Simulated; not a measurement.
Entries from a set of simulations; values are calculated unless marked as measured.

**CaO after a short run at 900 K: spectral function in the small cell's zone**

The cell holds 16 atoms: 8 Ca and 8 O. Its edges and angles: a = 6.807 Å, b = 6.807 Å, c = 6.807 Å, α = 60.0°, β = 120.0°, γ = 120.0°. It derives from CaO. How the cell was made: md; 900 K.

```yaml
method: DFT, PBE, plane-wave PAW, default files, scalar-relativistic
program: unnamed code
settings_of_one_run: cutoff 420 eV, 4×4×4 k-mesh, Fermi-Dirac occupations, smearing width 0.02 eV, photon energies (21.2, 150, 1486.7, 5414.7) eV, gaussian fwhm 0.6 eV, lorentzian fwhm at zero 0.1 eV, lorentzian slope 0.03 eV per eV, sample temperature 20 K, light linear, emission gaussian fwhm 0.8 eV, DOS method Gaussian, spectral half width 0.15 eV, supercell matrix ([-2, 0, 0], [0, 0, 2], [0, 2, 0]), primitive lattice ([0.0, 2.4065, 2.4065], [2.4065, 0.0, 2.4065], [2.4065, 2.4065, 0.0]) Å, paw
cost: 2 runs, 16 min in all on 2 threads of Arm Neoverse V2, shared host (the runs of this entry)
notes: At 1486.7 eV the valence spectrum has its highest listed peak within 13 eV at 1.1 eV (O 2p), and the deeper Ca 3p line at 18.7 eV is higher still (without the spin–orbit splitting that a measurement shows). Semilocal Kohn–Sham gaps are too small.
least_gap_of_the_main_run_on_its_meshes_and_path: 3.68 eV
valence_top_among_the_solved_points: 0.00 eV, weight 0.83 at (0.00, 0.00, 0.00) of the small cell's zone
conduction_bottom_among_the_solved_points: 3.68 eV, weight 0.69 at (0.00, 0.50, 0.50) of the small cell's zone
weight_of_the_stored_levels_near_the_edges_6_ev_each_way_at_most_held_by_levels_of_under_half_a_state: 56 %, in 27.5 levels a point
strongest_listed_peak_within_13_ev_of_the_zero_at_1486p7_ev: 1.1 eV binding, mostly O 2p
strongest_listed_peak_within_13_ev_of_the_zero_at_21p2_ev: 1.0 eV binding, mostly O 2p
```

In CaO after a short run at 900 K, 25 % of the unfolded weight of the stored levels near the edges (6 eV each way at most) lies in levels of weight 0.8 or more, which follow one band of the small cell, and 56 % in levels under 0.5; close or degenerate levels can share a band's weight without a visible splitting, and the cell has a gap of 3.68 eV. At 21.2 eV the valence spectrum has its highest listed peak within 10.8 eV at 1.0 eV (O 2p).

[Logs are printed without paths, hosts, clocks, repeated set-up lines and the standing remarks that a program may print on its own settings, such as how far it seeks lower states.]

[Hosts, paths, dates, database ids (printed as entryN), source tags and the programs' standing remarks are cut or masked in the printed files.]

[Maps of the electrostatic potential energy from the program leave out the sawtooth potential of an applied field or a dipole correction, so their vacuum need not be flat; work functions include it.]
